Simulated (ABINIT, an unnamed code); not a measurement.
# Aluminum: vibrational entropy S against temperature, fitted and tested on a withheld row

System: Aluminum, 1 Al in the cell, space group Fm-3m. Cell as run: a = 2.856, b = 2.856, c = 2.856 Å, angles 60.0, 60.0, 60.0°, 1 atoms.

Method: DFT PBE, scalar-relativistic, plane waves, PseudoDojo norm-conserving pseudopotentials (ABINIT 10.8.3). Settings shared by all rows: cutoff 16 Ha, 12×12×12 k-mesh, nonlocal form Legendre, Gaussian occupations, smearing width 0.01 Ha, 4×4×4 q-mesh, DOS mesh 19×19×19. λ is 0.44 by tetrahedra on the dense mesh and 0.43 by the unnamed code's sums without a broadening; neither is converged in the meshes. These are harmonic frequencies at zero temperature: anharmonic shifts and linewidths and thermal expansion are left out. The cutoff lies under the value recommended for these files.

Harmonic thermodynamic functions per atom, summed over the density of states scaled to three modes an atom; melting is ignored.

Results; the value marked ? is withheld:

```
temperature (K)  vibrational entropy S (J/mol-atom/K)
              0                                  0.00
             50                                  1.16
            100                                  6.61
            200                                 18.42
            300                                 27.26
            400                                 33.97
            500                                 39.31
            600                                 43.74
            700                                     ?
            800                                 50.79
            900                                 53.70
           1000                                 56.30
```

What vibrational entropy S should the row at temperature = 700 K hold? Fit a suitable law to the other rows.

**Law.** At high temperature the harmonic entropy is S = 3R [ln(T/θ₀) + 1] + b/T², with kθ₀ the geometric mean of ħω, so S − 3R ln T is a straight line in 1/T² (3R = 24.943 J/(mol K), T in K). Only rows from 300 K up are used. In symbols, S − 3R ln T = c0 + c1 (10⁴/T²), with vibrational entropy S in J/mol-atom/K.

**Fit.** Least squares on 7 rows: the means are 0.0399084 for 10⁴/T² and -115.706 for S − 3R ln T; the sums about the means are Sxx = 0.00797109 and Sxy = 0.0781363. So c1 = Sxy/Sxx = 9.8025 and c0 = -115.706 − c1 × 0.0399084 = -116.097.

```
temperature (K)    10⁴/T²  S − 3R ln T  computed     fit  computed − fit
            300   0.11111    -115.0117     27.26  27.264          -0.004
            400    0.0625    -115.4775     33.97  33.963           0.007
            500      0.04    -115.7035     39.31  39.309           0.001
            600  0.027778    -115.8212     43.74  43.736           0.004
            800  0.015625    -115.9469     50.79  50.793          -0.003
            900  0.012346    -115.9749     53.70  53.699           0.001
           1000      0.01    -116.0029     56.30  56.304          -0.004
```

The intercept is 3R (1 − ln θ₀), so θ₀ = exp(1 − c0/3R) = 286 K, or 198 cm⁻¹.

**Prediction.** At temperature = 700 K, 10⁴/T² = 0.020408, the fit gives S − 3R ln T = -115.8970, so the law predicts 47.509 J/mol-atom/K. The computed value is 47.51 J/mol-atom/K, within one unit of its last digit of the prediction. The row lies between fitted rows, so this is an interpolation.

Wall times in the study that this comes from, which may hold more runs than are used here (ABINIT, PBE, Al, 1 atom, k-mesh 12×12×12, cutoff 16 Ha), on shared hosts:

| run | q-mesh | hardware | wall time |
| --- | --- | --- | --- |
| single point | – | 2 MPI ranks of Intel Xeon 6975P-C (Granite Rapids) | 2.3 s |
| phonons by linear response | 4×4×4 | 2 MPI ranks of Intel Xeon 6975P-C (Granite Rapids) | 3.1 min |
| phonon density of states | 4×4×4 | 1 thread of Intel Xeon 6975P-C (Granite Rapids) | 0.77 s |

Each time is that of one step. Some steps read the files of earlier runs, which need not all be listed here.

[Host names and launcher messages were left out of these logs when they were recorded.]

[Logs are printed without paths, hosts, clocks, repeated set-up lines and the standing remarks that a program may print on its own settings, such as how far it seeks lower states.]

[Hosts, paths, dates, database ids (printed as entryN), source tags and the programs' standing remarks are cut or masked in the printed files.]
